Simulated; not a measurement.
## MgI2 (layers cut from the bulk crystal): band gap by G0W0 on PBE

Aim: the quasiparticle gap of MgI2 (layers cut from the bulk crystal), starting from PBE.

Calculated with an electronic-structure code; PBE, then G0W0 on it, plane waves, PAW.

## 1. Set-up

The cell holds 9 atoms: 6 I and 3 Mg. Its edges and angles: a = 4.140 Å, b = 4.140 Å, c = 61.600 Å, α = 90.0°, β = 90.0°, γ = 120.0°. It derives from MgI2. Regions: layer 1, 3 atoms (2 I and 1 Mg); layer 2, 3 atoms (2 I and 1 Mg); layer 3, 3 atoms (2 I and 1 Mg). Vacuum lies along c.

Structure file:

```cif
data_structure
_symmetry_space_group_name_H-M 'P 1'
_symmetry_Int_Tables_number 1
_cell_length_a 4.1400
_cell_length_b 4.1400
_cell_length_c 61.6000
_cell_angle_alpha 90.000
_cell_angle_beta 90.000
_cell_angle_gamma 120.000
_cell_volume 914.35
loop_
_atom_site_label
_atom_site_type_symbol
_atom_site_fract_x
_atom_site_fract_y
_atom_site_fract_z
_atom_site_occupancy
I1 I 0.66667 0.33333 0.36039 1
Mg2 Mg 0.00000 0.00000 0.38831 1
I3 I 0.33333 0.66667 0.41623 1
I4 I 0.66667 0.33333 0.47208 1
Mg5 Mg 0.00000 0.00000 0.50000 1
I6 I 0.33333 0.66667 0.52792 1
I7 I 0.66667 0.33333 0.58377 1
Mg8 Mg 0.00000 0.00000 0.61169 1
I9 I 0.33333 0.66667 0.63961 1
```

The start is a generated structure, not a measured one. At the settings of the band run the largest force is still 0.10 eV/Å. Spin-orbit coupling is left out unless a step names it. The Coulomb interaction is cut off across the vacuum.

## 2. Relaxation

The structure is relaxed first.

This step: DFT, PBE-D3(BJ), plane waves, PAW; PAW set soft_1.

The input, input.yaml:

```yaml
crystal:
  lattice:
    - [4.14, 0.0, 0.0]
    - [-2.07, 3.5853451717, 0.0]
    - [0.0, 0.0, 61.6]
  atoms:
    - { symbol: I, position: [0.66666667, 0.33333333, 0.3603896103] }
    - { symbol: Mg, position: [0.0, 0.0, 0.3883116897] }
    - { symbol: I, position: [0.33333333, 0.66666667, 0.4162337692] }
    - { symbol: I, position: [0.66666667, 0.33333333, 0.4720779205] }
    - { symbol: Mg, position: [0.0, 0.0, 0.5] }
    - { symbol: I, position: [0.33333333, 0.66666667, 0.5279220795] }
    - { symbol: I, position: [0.66666667, 0.33333333, 0.5837662308] }
    - { symbol: Mg, position: [0.0, 0.0, 0.6116883103] }
    - { symbol: I, position: [0.33333333, 0.66666667, 0.6396103897] }
  periodic: [true, true, false]
kpoints:
  mp_grid: { grid: [6, 6, 1] }
hamiltonian:
  xc: pbe
  dispersion: d3bj
  pseudopotentials: { kind: paw, paw: { folder: soft_1 } }
scf:
  occupations: { method: fermi_dirac, width: 0.02 }
relax:
  f_tol: 0.01
  max_steps: 100
  cell: {}
output:
  write_density: true
  write_potential: true
  elf: true
  volumetric_format: npy
```

Started as:

```console
$ dft run input.yaml --threads 3 --pin off --max-ram 92160MiB --backend cuda --events-out ev --progress --plain --runs-dir out --devices 1 --max-vram 13GiB
```

Numbers of over 12 decimals in the logs are rounded to 6 here.

What it wrote:

```text
GPUs: using 1 of 1 available (devices: 1).
Engine: dft, x86_64-unknown-linux-gnu
Pseudopotentials: kind: paw
Pseudopotential: I, paw, valence charge 17, recommended cutoff 420 eV (normal), soft_1/I.paw
Pseudopotential: Mg, paw, valence charge 10, recommended cutoff 420 eV (normal), soft_1/Mg.paw
Functional definition: PBE
  parameter kappa = 0.804
  parameter beta = 0.066725
  exchange = pbe_x(kappa = kappa, mu = beta*pi^2/3)
  correlation = pbe_c(beta = beta)
device memory: the entry about to start is reckoned to put 6.0 GiB on a device that reports 49.3 GiB free (of which the cap on the GPU budget leaves the run 13.0 GiB)
GPU FFT provider: cuFFT
GPU libraries: cuBLAS 13.8.2, cuFFT 12.4.0, cuSOLVER 12.3.4
Crystal: 9 atoms, lattice volume = 914.349 Å³
Basis set: ecut = 420 eV, 17641 PW (Γ), exchange–correlation on 60×60×864 points (8 copies of the dense FFT grid, shifted against one another)
Bands: 80, of which v1, the nominal top of the filled ones, is band 66 counted from 1 (65 counted from 0)
Symmetry: 12 space group operations
Space group: P-3m1 (ITA 164), of the structure as read, at distance tolerance 9.7e-5 Å
k-points: 7 of 36
Non-local potential: I, projectors of the file, l = 0: 2, l = 1: 2, l = 2: 2, l = 3: 1
Non-local potential: Mg, projectors of the file, l = 0: 3, l = 1: 2, l = 2: 1
PAW form: soft (Blöchl's): semilocal exchange-correlation on the pseudo side does not see the compensation charge
PAW one-centre angular grid: I, 590 points (default); XC on 64 Gauss nodes
PAW one-centre angular grid: Mg, 110 points (default); XC on 64 Gauss nodes
Initial density: superposition of atomic densities (neutral atoms: chi_scale 0, normalization atom)
Initial wavefunctions: pseudopotential atomic-orbital guess
GPU buffer pool allocated for 388800 grid points (all kernels)
GPU transforms: local potential and band sums: pruned to the plane-wave sphere, on 27×27×432
Functional: x = pbe(κ = 0.804, μ = 0.219515), c = pbe(β = 0.066725)
iter 1 solved again at ethr=1.34e-3 eV; its pass at ethr=3.10e-3 eV (dr2=1.77e0 eV) is discarded
SCF iter   1: F=—  HF=-50861.931512 eV  |F-HF|=—  |Δ(HF+E_count)|=         —  Δρ=9.66e-3  dr2=1.74e0  ethr=1.34e-3  ⟨swp⟩=6.7  Hψ=4451  notcnv=0  defer=2
preconditioner: auto → Resta (q_TF=auto, 1.976 Å⁻¹)  ε∞=1.7  [insulator: Δε(μ)=3.845 eV  Ē_g=10.185 eV  σ=0.020 eV  W_gap=1.00  n_scr=140 (ndim 8)  ℏωp=8.5 eV  f_vac=0.660  D(μ)=0.00/eV (n_scr^D=0)  ε∞_Penn≈1.7  vacuum switching on, ρ_ref=7.5e-3 e/Å³]
SCF iter   2: F=—  HF=-50861.538271 eV  |F-HF|=—  |Δ(HF+E_count)|=   3.93e-1  Δρ=4.76e-3  dr2=2.73e-1  ethr=1.32e-3  ⟨swp⟩=5.4  Hψ=1142  notcnv=0  defer=20
SCF iter   3: F=—  HF=-50861.514660 eV  |F-HF|=—  |Δ(HF+E_count)|=   2.36e-2  Δρ=1.69e-3  dr2=4.76e-2  ethr=2.07e-4  ⟨swp⟩=4.6  Hψ=1058  notcnv=0  defer=43
SCF iter   4: F=—  HF=-50861.510542 eV  |F-HF|=—  |Δ(HF+E_count)|=   4.12e-3  Δρ=5.43e-4  dr2=2.84e-3  ethr=3.60e-5  ⟨swp⟩=4.4  Hψ=990  notcnv=0  defer=43
SCF iter   5: F=—  HF=-50861.510800 eV  |F-HF|=—  |Δ(HF+E_count)|=   2.58e-4  Δρ=1.24e-4  dr2=1.36e-4  ethr=2.15e-6  ⟨swp⟩=3.0  Hψ=855  notcnv=0  defer=43
SCF iter   6: F=—  HF=-50861.510865 eV  |F-HF|=—  |Δ(HF+E_count)|=   6.57e-5  Δρ=4.74e-5  dr2=1.36e-4  ethr=1.03e-7  ⟨swp⟩=3.6  Hψ=1057  notcnv=0  defer=43
SCF iter   7: F=—  HF=-50861.510848 eV  |F-HF|=—  |Δ(HF+E_count)|=   1.76e-5  Δρ=1.54e-5  dr2=3.21e-6  ethr=1.03e-7  ⟨swp⟩=2.0  Hψ=644  notcnv=0  defer=43
SCF iter   8: F=—  HF=-50861.511582 eV  |F-HF|=—  |Δ(HF+E_count)|=   7.35e-4  Δρ=4.47e-6  dr2=2.57e-7  ethr=2.43e-9  ⟨swp⟩=3.1  Hψ=1014  notcnv=0  defer=43
SCF iter   9: F=-50861.511583 eV  HF=-50861.511583 eV  |F-HF|=1.43e-9  |Δ(HF+E_count)|=   1.43e-7  Δρ=1.68e-6  dr2=5.72e-8  ethr=7.58e-11  ⟨swp⟩=14.6  Hψ=4774  notcnv=0
SCF 1 converged in 9 iterations: F = -50861.511583 eV  dr2 = 5.72e-8
  Residual-converged pass: ⟨swp⟩=1.0  Hψ=588  notcnv=0  max |occ|·‖R‖ = 6.9e-9 eV (tolerance 1.0e-8 eV)  dr2=5.72e-8  dr2_onsite=3.78e-9  max |Δocc| = 0.0e0
  greatest PAW one-centre occupation: 1.000 electrons in one spin orbital (limit 2), on the Mg atom at site 4 (counted from 0), in its partial waves of l = 0
relax step   1: F+E_penalty+E_count = -50861.51158253 eV  Δ(F+E_penalty+E_count) = +0.000e0 eV  max|allowed force component| = 2.476e-1 eV/Å  Δτ_max = 0.0000 Å  P = -1.339 N/m  Ω = 914.349 Å³  fix = [c, alpha, beta]  reactions: c -0.000 N/m  (9 SCF iters, dr2 threshold 1.00e-7 eV, accepted)
[...]
relax step   2: F+E_penalty+E_count = -50861.51182712 eV  Δ(F+E_penalty+E_count) = -2.446e-4 eV  max|allowed force component| = 2.393e-1 eV/Å  Δτ_max = 0.1306 Å  P = +0.022 N/m  Ω = 920.945 Å³  energy of the carried Pulay correction = -1.380e-4 eV  fix = [c, alpha, beta]  reactions: c +0.000 N/m  (6 SCF iters, dr2 threshold 9.00e-7 eV, accepted)
[...]
relax step   3: F+E_penalty+E_count = -50861.54313795 eV  Δ(F+E_penalty+E_count) = -3.131e-2 eV  max|allowed force component| = 9.778e-3 eV/Å  Δτ_max = 0.1082 Å  P = -0.359 N/m  Ω = 913.317 Å³  energy of the carried Pulay correction = +2.168e-5 eV  fix = [c, alpha, beta]  reactions: c -0.000 N/m  (6 SCF iters, dr2 threshold 9.00e-7 eV, accepted)
[...]
relax step   4: F+E_penalty+E_count = -50861.54398878 eV  Δ(F+E_penalty+E_count) = -8.508e-4 eV  max|allowed force component| = 9.447e-3 eV/Å  Δτ_max = 0.0233 Å  P = -0.149 N/m  Ω = 910.762 Å³  energy of the carried Pulay correction = +7.546e-5 eV  fix = [c, alpha, beta]  reactions: c -0.000 N/m  (6 SCF iters, dr2 threshold 4.35e-8 eV, accepted)
[...]
relax step   5: F+E_penalty+E_count = -50861.54415168 eV  Δ(F+E_penalty+E_count) = -1.629e-4 eV  max|allowed force component| = 3.832e-3 eV/Å  Δτ_max = 0.0013 Å  P = -0.001 N/m  Ω = 909.186 Å³  energy of the carried Pulay correction = +1.087e-4 eV  fix = [c, alpha, beta]  reactions: c -0.000 N/m  (5 SCF iters, dr2 threshold 7.50e-9 eV, accepted)
[...]
relax step   6: F+E_penalty+E_count = -50861.54404564 eV  Δ(F+E_penalty+E_count) = +1.060e-4 eV  max|allowed force component| = 3.833e-3 eV/Å  Δτ_max = 0.0000 Å  P = +0.000 N/m  Ω = 909.186 Å³  fix = [c, alpha, beta]  reactions: c +0.000 N/m  stress off target by 1.69e-4 N/m on what of the cell is left free  SCF on the basis re-selected at this cell (its energy is not comparable with the rows above)  (7 SCF iters)
basis re-selected at this cell: Δ(F+E_penalty+E_count) = +1.060e-4 eV, ΔP = +0.001 N/m vs the last step (what re-selecting the basis moved, of the pressure what is left beyond the Pulay correction that the steps carried, after the strain that the cell walked since its last selection, with what the two solves' SCF thresholds leave and, on support functions, any second-order correction that the steps lacked; it is no m [...]
SCF converged after 7 iterations
Free energy (F): -50861.544046 eV
Harris-Foulkes:  -50861.544046 eV  (|F-HF|=1.16e-9)
Internal energy: -50861.544046 eV  (E = F + TS)
E sigma→0 (E₀):  -50861.544046 eV
Fermi energy:    -4.535308 eV
--- Per-component energies (eV) ---
  E_band       = -4849.856037
  E_kinetic    = 1168.622699
  E_local      = -949474.448595  (includes V_loc(G=0)·N_el)
  E_nonlocal   = 1280.758204
  E_hartree    = 472529.951974
  E_xc         = -728.256346
  E_vxc        = -770.598382  (∫ρ·V_xc dr)
  E_paw        = -29611.630438  (= ΣΔE_a)
  E_vpaw       = -2114.077765  (= ΣTr[D̂ρ^β])
  E_aug_tail   = -0.015418  (compensation charges beyond the density's cutoff)
  E_ewald      = 453976.057926
  E_disp       = -2.584051  (pairwise vdW)
  E_smearing   = -0.000000  (= −TS)
  E_closure    = -0.000000  (closes the sum)
  Σ components = -50861.544046   (vs F -50861.544046, Δ=0.00e0)
--- Forces (eV/Å), atoms counted from 1 ---
  atom   1  I     -0.00000000    -0.00000000    -0.00290780
  atom   2  Mg     0.00000000     0.00000000     0.00063994
  atom   3  I      0.00000000     0.00000000     0.00228948
  atom   4  I      0.00000000    -0.00000000    -0.00383263
  atom   5  Mg     0.00000000     0.00000000     0.00000000
  atom   6  I      0.00000000     0.00000000     0.00383263
  atom   7  I     -0.00000000    -0.00000000    -0.00228948
  atom   8  Mg     0.00000000    -0.00000000    -0.00063994
  atom   9  I      0.00000000     0.00000000     0.00290780
  max |Σ_I F_I| component: 9.27e-18 eV/Å
--- 2D stress c σ (N/m, compression-positive) ---
        0.000169       0.000000      -0.000000
       -0.000000       0.000169      -0.000000
       -0.000000      -0.000000       0.000000
  P = ½ c Tr σ = 0.0002 N/m
--- Band table (eV; the first three rows and the last of 7) ---
  k-point 0: bands = [... 62 lower, -6.3511, -6.3511, -6.3259, -6.3259, -2.4257, -2.1173, -1.7204 (-1.7204°), -1.4352 (-1.4352°), ... 10 higher]
  k-point 1: bands = [... 62 lower, -6.5179, -6.4945, -6.4440, -6.3966, -1.6592 (-1.6592°), -1.5784 (-1.5784°), -1.4605 (-1.4605°), -0.8462 (-0.8462°), ... 10 higher]
  k-point 2: bands = [... 62 lower, -6.7964, -6.7904, -6.6987, -6.6285, -2.4002, -2.2434, -2.1374, -1.1020, ... 10 higher]
  k-point 6: bands = [... 62 lower, -7.1677, -7.1677, -6.9283, -6.9283, -2.2838, -1.9578, -1.5968, -0.3846, ... 10 higher]
  ° read free of the cell's end (the report's vacuum.weakly_bound_levels)
--- Relaxed structure (5 steps of the walk, 5 accepted, 1 SCFs on fresh bases) ---
  F+E_penalty+E_count = -50861.54404564 eV   max|allowed force component| = 3.833e-3 eV/Å   (the final SCF, on the basis selected at the relaxed cell)
  cell:  # Å, volume = 909.1856 Å³
    - [4.128294, 0.0, 0]
    - [-2.064147, 3.575207, 0]
    - [0, 0, 61.6]
  atoms:
    - { symbol: I, position: [0.666667, 0.333333, 0.361716] }
    - { symbol: Mg, position: [7.624216290144756e-19, 0, 0.389004] }
    - { symbol: I, position: [0.333333, 0.666667, 0.416233] }
    - { symbol: I, position: [0.666667, 0.333333, 0.472803] }
    - { symbol: Mg, position: [0, 0, 0.500000] }
    - { symbol: I, position: [0.333333, 0.666667, 0.527197] }
    - { symbol: I, position: [0.666667, 0.333333, 0.583767] }
    - { symbol: Mg, position: [-7.62421629014477e-19, 0, 0.610996] }
    - { symbol: I, position: [0.333333, 0.666667, 0.638284] }
```

Wall time 24 s (1 × NVIDIA H100 80GB HBM3 (shared by 6 runs) with 3 threads of AMD EPYC 7R13 (Zen 3), shared host); peak memory 1.2 GiB.

Step by step:

```
step  energy less that of the first step (eV)  largest force component (eV/Å)  volume (Å³)
   1                                   0.0000                          0.2476       914.35
   2                                  -0.0002                          0.2393       920.94
   3                                  -0.0316                          0.0098       913.32
   4                                  -0.0324                          0.0094       910.76
   5                                  -0.0326                          0.0038       909.19
  6*                                  -0.0325                          0.0038       909.19
```

Relaxation steps marked * repeat the geometry before them on a plane-wave basis chosen anew for their cell, so energy and pressure can jump there.

The run keeps the 12 symmetry operations that it works with, so distortions that break them were not tested.

```csv
cell as run,before,after,change
a (Å),4.140,4.128,-0.3 %
b (Å),4.140,4.128,-0.3 %
```

The atoms that moved most (Å, along periodic axes as changes of fractional coordinates times the final cell, across vacuum about the mean position):

```
atom     dx     dy      dz  length
  I1  0.000  0.000   0.082   0.082
  I9  0.000  0.000  -0.082   0.082
  I4  0.000  0.000   0.045   0.045
  I6  0.000  0.000  -0.045   0.045
 Mg2  0.000  0.000   0.043   0.043
 Mg8  0.000  0.000  -0.043   0.043
```

The program's warnings for this run: band table not solved further.

## 3. The PBE band structure

Levels along a band path and on the mesh show where this functional puts the band edges.

This step: DFT, PBE, plane waves, PAW; PAW set soft_1.

The cell differs from the one that the last finished run ended in (c 61.600 → 57.300 Å).

The input, input.yaml:

```yaml
crystal:
  lattice:
    - [4.128293929, 0.0, 0.0]
    - [-2.0641469645, 3.5752074168, 0.0]
    - [0.0, 0.0, 57.3]
  atoms:
    - { symbol: I, position: [0.6666666667, 0.3333333333, 0.3513382712] }
    - { symbol: Mg, position: [0.0, 0.0, 0.3806744488] }
    - { symbol: I, position: [0.3333333333, 0.6666666667, 0.4099467153] }
    - { symbol: I, position: [0.6666666667, 0.3333333333, 0.470761918] }
    - { symbol: Mg, position: [0.0, 0.0, 0.5] }
    - { symbol: I, position: [0.3333333333, 0.6666666667, 0.529238082] }
    - { symbol: I, position: [0.6666666667, 0.3333333333, 0.5900532847] }
    - { symbol: Mg, position: [0.0, 0.0, 0.6193255512] }
    - { symbol: I, position: [0.3333333333, 0.6666666667, 0.6486617288] }
  periodic: [true, true, false]
kpoints:
  mp_grid: { grid: [6, 6, 1] }
  band_path:
    path:
      - [0, 0, 0]
      - [0.5, 0, 0]
      - [0.3333333333333, 0.3333333333333, 0]
      - [0, 0, 0]
    npoints: 10
hamiltonian:
  xc: pbe
  pseudopotentials: { kind: paw, paw: { folder: soft_1 } }
scf:
  occupations: { method: fermi_dirac, width: 0.02 }
  n_extra_bands: 7
output:
  eigenvalues: true
  forces: true
  stress: true
  write_density: true
  write_potential: true
  elf: true
  volumetric_format: npy
```

What it wrote:

```text
[...]
GPUs: using 1 of 1 available (devices: 1).
[...]
GPU FFT provider: cuFFT
GPU libraries: cuBLAS 13.8.2, cuFFT 12.4.0, cuSOLVER 12.3.4
Crystal: 9 atoms, lattice volume = 845.720 Å³
Basis set: ecut = 420 eV, 16331 PW (Γ), exchange–correlation on 60×60×768 points (8 copies of the dense FFT grid, shifted against one another)
Bands: 73, of which v1, the nominal top of the filled ones, is band 66 counted from 1 (65 counted from 0)
Symmetry: 12 space group operations
[...]
k-points: 7 of 36
[...]
GPU buffer pool allocated for 345600 grid points (all kernels)
[...]
SCF iter   9: F=-50858.960005 eV  HF=-50858.960004 eV  |F-HF|=8.32e-9  |Δ(HF+E_count)|=   1.62e-7  Δρ=1.32e-6  dr2=3.32e-8  ethr=7.58e-11  ⟨swp⟩=21.0  Hψ=5425  notcnv=0
SCF 1 converged in 9 iterations: F = -50858.960005 eV  dr2 = 3.32e-8
[...]
NSCF: frozen V_eff on 31 k-points
SCF converged after 9 iterations
Free energy (F): -50858.960005 eV
[...]
Internal energy: -50858.960005 eV  (E = F + TS)
E sigma→0 (E₀):  -50858.960005 eV
Fermi energy:    -4.535264 eV
[...]
--- Forces (eV/Å), atoms counted from 1 ---
  atom   1  I     -0.00000000    -0.00000000    -0.09955297
  atom   2  Mg    -0.00000000     0.00000000    -0.02662510
  atom   3  I      0.00000000     0.00000000    -0.00917164
  atom   4  I     -0.00000000    -0.00000000    -0.00475433
  atom   5  Mg     0.00000000     0.00000000     0.00000000
  atom   6  I     -0.00000000     0.00000000     0.00475433
  atom   7  I      0.00000000    -0.00000000     0.00917164
  atom   8  Mg     0.00000000    -0.00000000     0.02662510
  atom   9  I     -0.00000000     0.00000000     0.09955297
  max |Σ_I F_I| component: 2.76e-17 eV/Å
--- 2D stress c σ (N/m, compression-positive) ---
        3.013096       0.000000       0.000000
        0.000000       3.013096       0.000000
        0.000000       0.000000       0.000000
  P = ½ c Tr σ = 3.0131 N/m
--- Band table (eV; the first three rows and the last of 7) ---
  k-point 0: bands = [... 62 lower, -6.3511, -6.3511, -6.3258, -6.3258, -2.4256, -2.1173, -1.7203 (-1.7203°), -1.4351 (-1.4351°), ... 3 higher]
  k-point 1: bands = [... 62 lower, -6.5178, -6.4944, -6.4440, -6.3965, -1.6591 (-1.6591°), -1.5784 (-1.5784°), -1.4604 (-1.4604°), -0.8462 (-0.8462°), ... 3 higher]
  k-point 2: bands = [... 62 lower, -6.7963, -6.7903, -6.6987, -6.6285, -2.4001, -2.2435, -2.1373, -1.1020, ... 3 higher]
  k-point 6: bands = [... 62 lower, -7.1677, -7.1677, -6.9282, -6.9282, -2.2837, -1.9578, -1.5968, -0.3846, ... 3 higher]
  ° read free of the cell's end (the report's vacuum.weakly_bound_levels)
```

Wall time 11 s (1 × NVIDIA H100 80GB HBM3 (shared by 6 runs) with 3 threads); peak memory 1.3 GiB; 21 s of CPU time.

This step gave:

```yaml
filled_bands: 66
gap: 3.589 eV
valence_top_at: Γ
conduction_bottom_at: M
least_direct_gap: 3.900 eV
cell_height: 57.30 Å
thickness_between_outer_atoms: 17.04 Å
ionisation_potential_top_face: 6.326 eV
electron_affinity_top_face: 2.737 eV
```

Over mesh and path the gap is 3.589 eV, from k = Γ to k = (0.500, 0.000, 0.000). The least direct gap found is 3.900 eV, at k = Γ.

Electronic bands along the path, in eV, zero at the top of the highest nominally filled band:

| point | band 63 | band 64 | band 65 | band 66 | band 67 | band 68 | band 69 | band 70 |
| --- | --- | --- | --- | --- | --- | --- | --- | --- |
| Γ | -0.03 | -0.03 | 0.00 | 0.00 | 3.90 | 4.21 | 4.61 | 4.89 |
| halfway | -0.33 | -0.28 | -0.24 | -0.18 | 4.35 | 4.52 | 4.66 | 5.43 |
| M | -0.75 | -0.61 | -0.50 | -0.42 | 3.59 | 3.61 | 3.68 | 5.17 |
| halfway | -0.81 | -0.78 | -0.62 | -0.57 | 4.08 | 4.16 | 4.24 | 5.78 |
| K | -0.84 | -0.84 | -0.60 | -0.60 | 4.04 | 4.37 | 4.73 | 5.94 |
| halfway | -0.65 | -0.55 | -0.38 | -0.28 | 4.74 | 4.79 | 4.82 | 5.94 |
| Γ | -0.03 | -0.03 | 0.00 | 0.00 | 3.90 | 4.21 | 4.61 | 4.89 |

Electrostatic potential energy in the ca plane at fractional y = 0.000, with atoms of Mg within 0.2 Å of it. With pseudopotentials it is smooth inside the atoms' cores, unlike the true potential.

Values in eV, 6 rows by 16 columns, each cell a mean:
```
  0   0   0   0   0   0  -1  -4 -28 -30  -4  -1   0  -1  -5 -35
  0   0   0   0   0   0  -1  -4  -7  -7  -4  -2  -1  -2  -4  -8
  0   0   0   0   0   0  -3  -7  -3  -3  -7  -4  -1  -5  -7  -3
  0   0   0   0   0   0  -3  -6  -4  -4  -6  -3  -1  -4  -6  -3
  0   0   0   0   0   0  -1  -3 -11 -12  -4  -1   0  -2  -4 -14
  0   0   0   0   0   0  -1  -4 -32 -35  -4  -1   0  -1  -6 -41
```
Columns run along c (16.0 Å, from fractional 0.23 to 0.51 of the cell; values clipped at the 3rd and 97th percentile), rows up along a (4.1 Å). Atoms in or near the plane, at fractional coordinates: Mg at (0.38, 0.00), Mg at (0.50, 0.00).

Valence density in the ca plane at fractional y = 0.000, with atoms of Mg within 0.2 Å of it. It is the smooth field of the valence electrons, not physical close to the nuclei.

Ten steps, logarithmic in the rise over the least value, from '0' (0 e/Å³) to '9' (25 e/Å³), each cell a mean:
```
00000000000000000000001588300000000000000279
00000000000000000000000133100000000000000024
00000000000000000000000000000000000000000000
00000000000000000001111000011110000001111000
00000000000000000011111000011111000001111100
00000000000000000011111000011111000001111100
00000000000000000011111000011110000001111100
00000000000000000001110000011100000000111000
00000000000000000000000011000000000000000011
00000000000000000000000366200000000000000157
00000000000000000000001699400000000000000389
```
Columns run along c (16.0 Å, from fractional 0.23 to 0.51 of the cell), rows up along a (4.1 Å). Atoms in or near the plane, at fractional coordinates: Mg at (0.38, 0.00), Mg at (0.50, 0.00).

(Continued in part 2 of 2.)

[Paths, hosts, dates, memory and timing lines, banners, echoed tables and standing remarks are left out of the program output.]

[Logs are printed without paths, hosts, clocks, repeated set-up lines and the standing remarks that a program may print on its own settings, such as how far it seeks lower states.]

[Runs of the session that timed out or met a known fault of the program may be left out.]

[Cells called generated may have been cut or substituted from an entry of the Crystallography Open Database or the Materials Project.]

[Hosts, paths, dates, database ids (printed as entryN), source tags and the programs' standing remarks are cut or masked in the printed files.]
